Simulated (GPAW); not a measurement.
Computed results, one entry a study.

```json
{"subject": "Al2ZnSe4 (I-4): the Al K absorption edge", "lattice_ang": [[-2.7515, 2.7515, 5.45], [2.7515, -2.7515, 5.45], [2.7515, 2.7515, -5.45]], "atoms": [["Se", 0.13, 0.62, 0.01], ["Se", 0.88, 0.87, 0.49], ["Se", 0.61, 0.12, 0.99], ["Se", 0.38, 0.39, 0.51], ["Zn", 0.0, 0.0, 0.0], ["Al", 0.5, 0.5, 0.0], ["Al", 0.75, 0.25, 0.5]], "method": "X-ray absorption from dipole matrix elements to empty bands, plane-wave PAW LDA (and 1 further level or step)", "program": "GPAW 26.7.0", "settings_of_one_run": "absorber element Al, edge K, core hole FCH, cutoff 430 eV, 4×4×4 k-mesh, smearing width 0.02 eV, charge keyword 0 e, hole distance 5.503 Å, k mesh spectrum 5×5×5, empty bands 101, core width tabulated 0.42 eV", "cost": "9 runs, 7.5 min in all on 4 MPI ranks of Arm Neoverse V1, shared host (the runs of this entry)", "notes": "The holes are only 5.5 Å apart, so the shape is probably not converged with cell size; no larger cell was run here. The mesh is coarse (0.26 Å⁻¹ between points), so small maxima may be mesh ripples. The structure is a published determination, not relaxed.", "results": {"absorber_and_edge": "Al K, atom 6 of the ground-state input (counted from 1)", "surroundings": "4 Se at 2.38 Å (tetrahedral, site symmetry -4)", "highest_intensity_below_16_ev": "2.1 eV above the zero, height 2.87", "photon_energy_of_the_zero_with_the_added_terms": "1551.1 eV (raw 1564.9 eV; LDA puts this hole about 7 eV below PBE, itself good to a few eV)"}}
```

[Logs are printed without paths, hosts, clocks, repeated set-up lines and the standing remarks that a program may print on its own settings, such as how far it seeks lower states.]

[Hosts, paths, dates, database ids (printed as entryN), source tags and the programs' standing remarks are cut or masked in the printed files.]

[Lists of maxima count a maximum above −3 eV only where it reaches 4 % of the highest in the window and stands out from its surroundings by 2 % of it (1.5 % where it reaches 55 %); shoulders and weaker maxima are passed over, and of the rest the first, up to two pre-edge ones and the few strongest are named.]
